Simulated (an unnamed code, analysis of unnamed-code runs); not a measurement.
# BaSnF6 (R-3), nudged elastic band: F_i by the interstitialcy path (q = 0), part 3 of 3

How high is the barrier when F changes place in BaSnF6 (R-3)? The case: F_i by the interstitialcy path, charge 0, in a cell of 64 host atoms with 1 F put in.

unnamed code; plane-wave PAW DFT, PBEsol; nudged elastic band between two relaxed defect structures.

So far, barrier forward (eV): step 4 (nudged elastic band, charge 0, PBEsol) 0.239; step 6 (barrier from single points, PBEsol, denser k-mesh) 0.239; step 8 (barrier from single points, LDA, LDA PBEsol, analysis of unnamed-code runs) 0.221.

## 9. Single point at the top of the path, PBEsol

A single point at the top of the band gives the levels near the gap and the populations there.

This step: plane-wave PAW DFT, PBEsol; single point of a defect supercell on a structure of the PBEsol path.

Input file q0_M1.top.probe/input.yaml:

```yaml
crystal:
  lattice:
    - [7.42103037, 4.28453385, 4.90544117]
    - [-7.42103037, 4.28453385, 4.90544117]
    - [0.0, -8.5690678, 4.90544108]
  atoms:
    - { symbol: Ba, position: [-0.02147563, 0.00309974, -0.01939125] }
    - { symbol: Sn, position: [0.2503687, 0.2562245, 0.25998089] }
[... 1 atom line left out ...]
    - { symbol: F, position: [0.19786522, -0.01628561, 0.13401685] }
    - { symbol: F, position: [0.41871446, 0.22324218, 0.37552451] }
[... 1 atom line left out ...]
    - { symbol: F, position: [0.36712671, 0.41787246, 0.21353852] }
    - { symbol: F, position: [0.08730861, 0.26973126, 0.12657292] }
[... 1 atom line left out ...]
    - { symbol: Sn, position: [0.25204699, 0.25121911, 0.74932761] }
    - { symbol: F, position: [0.12733012, 0.08801002, 0.78286824] }
[... 1 atom line left out ...]
    - { symbol: F, position: [0.41488942, 0.21488548, 0.87189385] }
    - { symbol: F, position: [0.21586798, 0.37055217, 0.91451812] }
[... 18 atom lines left out ...]
    - { symbol: Ba, position: [0.50224848, -0.00559504, -0.00401984] }
[... 6 atom lines left out ...]
    - { symbol: F, position: [0.58668553, 0.29230385, 0.12689478] }
[... 24 atom lines left out ...]
    - { symbol: F, position: [0.31569836, 0.15087484, 0.09596908] }
basis:
  ecutwfc: 420
  xc_grid: 2
hamiltonian:
  xc: pbesol
kpoints:
  mp_grid: { grid: [1, 1, 1], shift: [0.25, 0.25, 0.25] }
magnetization:
  spin_polarized: true
  initial_magnetization: 1
  spin_locking: { lock_magnetization: hard }
scf:
  occupations: { method: fixed }
  max_iter: 120
output:
  forces: true
  eigenvalues: true
  eigenstates: { localisation: true }
  populations: true
  write_density: true
  write_potential: true
  volumetric_format: npy
  elf: true
checkpoint:
  write: "../q0_M1.top.probe.run"
  compress: false
  write_wavefunctions: false
  write_every: 100000
```

The run is started by

```
$ dft run input.yaml --threads 32 --pin off --max-ram 84787MiB --backend cuda --events-out ev --progress --plain --runs-dir out --max-vram 78GiB
```

The program printed:

```text
[...]
Crystal: 65 atoms, lattice volume = 935.830 Å³
Basis set: ecut = 420 eV, 18341 PW (Γ), exchange–correlation on 144×144×144 points (8 copies of the dense FFT grid, shifted against one another)
Bands: 333, of which v1, the nominal top of the filled ones, is band 268 counted from 1 (267 counted from 0)
[...]
SCF iter   2: F=—  HF=-133793.494651 eV  |F-HF|=—  |Δ(HF+E_count)|=    2.32e1  Δρ=2.85e-2 (↑2.59e-2 ↓2.85e-2)  dr2=3.09e1  dr2_m=5.91e-1  M=1.000 μB ∫|m|=1.095 μB  β_m=0.44  ethr=3.10e-3  ⟨swp⟩=4.0  H [...]
[...]
SCF iter   5: F=—  HF=-133780.074432 eV  |F-HF|=—  |Δ(HF+E_count)|=   2.77e-1  Δρ=3.45e-3 (↑2.33e-3 ↓3.45e-3)  dr2=2.62e-1  dr2_m=1.05e-2  M=1.000 μB ∫|m|=1.109 μB  β_m=0.63  ethr=3.54e-4  ⟨swp⟩=3.0   [...]
SCF iter   6: F=—  HF=-133780.093991 eV  |F-HF|=—  |Δ(HF+E_count)|=   1.96e-2  Δρ=2.46e-3 (↑1.64e-3 ↓2.46e-3)  dr2=1.15e-1  dr2_m=3.53e-3  M=1.000 μB ∫|m|=1.111 μB  β_m=0.55  ethr=4.90e-5  ⟨swp⟩=3.5   [...]
[...]
SCF 1 converged in 14 iterations: F = -133780.087468 eV  dr2 = 2.35e-8
[...]
SCF converged after 14 iterations
[...]
--- Löwdin populations: 65 sites ---
[...]
spilling = 0.005398 (of n_electrons = 535.000000)
[...]
```

Wall time 2.4 s (1 × NVIDIA GB200 with 32 threads of Arm Neoverse V2, shared host); peak memory 1.5 GiB; 12 s of CPU time.

Read from the output:

```yaml
free_energy: -133780.0875 eV
total_moment: 1 μB
integral_of_the_absolute_spin_density: 1.111 μB
spin_contamination: 0.002375
```

From eigenstates.tsv, first k-point; energies on the run's zero. The participation number counts the atoms that a state is spread over, of 65; bands count from 0.

```
spin  band  energy (eV)  occupation  participation  largest share on  share
down   261        3.268        1.00           24.6               F51   0.07
down   262        3.292        1.00           19.0               F21   0.13
down   263        3.346        1.00           21.0               F37   0.13
down   264        3.385        1.00           18.0               F12   0.13
down   265        3.587        1.00            4.8               F23   0.36
down   266        3.754        1.00            3.5                F4   0.43
down   267        4.818        0.00            2.6                F4   0.54
down   268        9.163        0.00           47.5               Sn2   0.05
down   269        9.513        0.00           23.6               Sn2   0.11
down   270        9.561        0.00           35.7              Sn18   0.08
down   271        9.635        0.00           27.4              Sn34   0.10
  up   262        3.282        1.00           23.5               F28   0.11
  up   263        3.303        1.00           27.4               F37   0.09
  up   264        3.375        1.00           13.9               F12   0.17
  up   265        3.432        1.00            6.8                F4   0.24
  up   266        3.499        1.00            6.9               F23   0.31
  up   267        3.557        1.00            4.9                F3   0.37
  up   268        9.154        0.00           46.6               Sn2   0.06
  up   269        9.498        0.00           22.3               Sn2   0.13
  up   270        9.547        0.00           29.4              Sn18   0.12
  up   271        9.632        0.00           29.1              Sn34   0.09
  up   272        9.658        0.00           24.1              Sn58   0.13
```

Under PBEsol at one point at (¼, ¼, ¼), the highest filled state is spin down, spread over 3 of 65 atoms, and the lowest empty one, 1.06 eV above it, is spin down, spread over 3 of 65 atoms.

The largest moments in the atoms' spheres: F4 0.55, F65 0.27, F24 0.14, F7 0.01, F19 0.01, F13 0.01 μB.

## 10. Results

```yaml
barrier_forward: 0.24 eV (in doubt, see below)
barrier_backward: 0.24 eV
end_less_start: 0.00 eV
hop_length: 2.12 Å
band_iterations_as_the_log_counts_them: 11
barrier_from_single_points_pbesol_denser_k_mesh: 0.24 eV (in doubt, see below)
barrier_from_single_points_lda: 0.22 eV (in doubt, see below)
```

**Reading.** The top of the band lies 0.24 eV above the start and 0.24 eV above the end. The path has 2 maxima, and only the highest was climbed; it lies 0.18 eV above the dip at image 3. With an assumed prefactor of 1e13 per second it gives one hop a second along this one path at about 90 K; whether such hops link up through the crystal wasn't checked. The move is shared: F4 goes 2.47 Å and F65, whose hop length is listed, 2.12 Å. Across functionals on this path (PBEsol 0.239 and LDA 0.221 eV) the forward values spread by 0.018 eV. The order of the top as a saddle was not checked for all atoms, so a bent path could be lower. What this leaves open: one k-point off the zone centre stands for the whole zone; PBEsol makes the gap too small and tends to spread out bound carriers; spin–orbit coupling, which can matter with heavy atoms, is left out.

[Logs are printed without paths, hosts, clocks, repeated set-up lines and the standing remarks that a program may print on its own settings, such as how far it seeks lower states.]

[Hosts, paths, dates, database ids (printed as entryN), source tags and the programs' standing remarks are cut or masked in the printed files.]
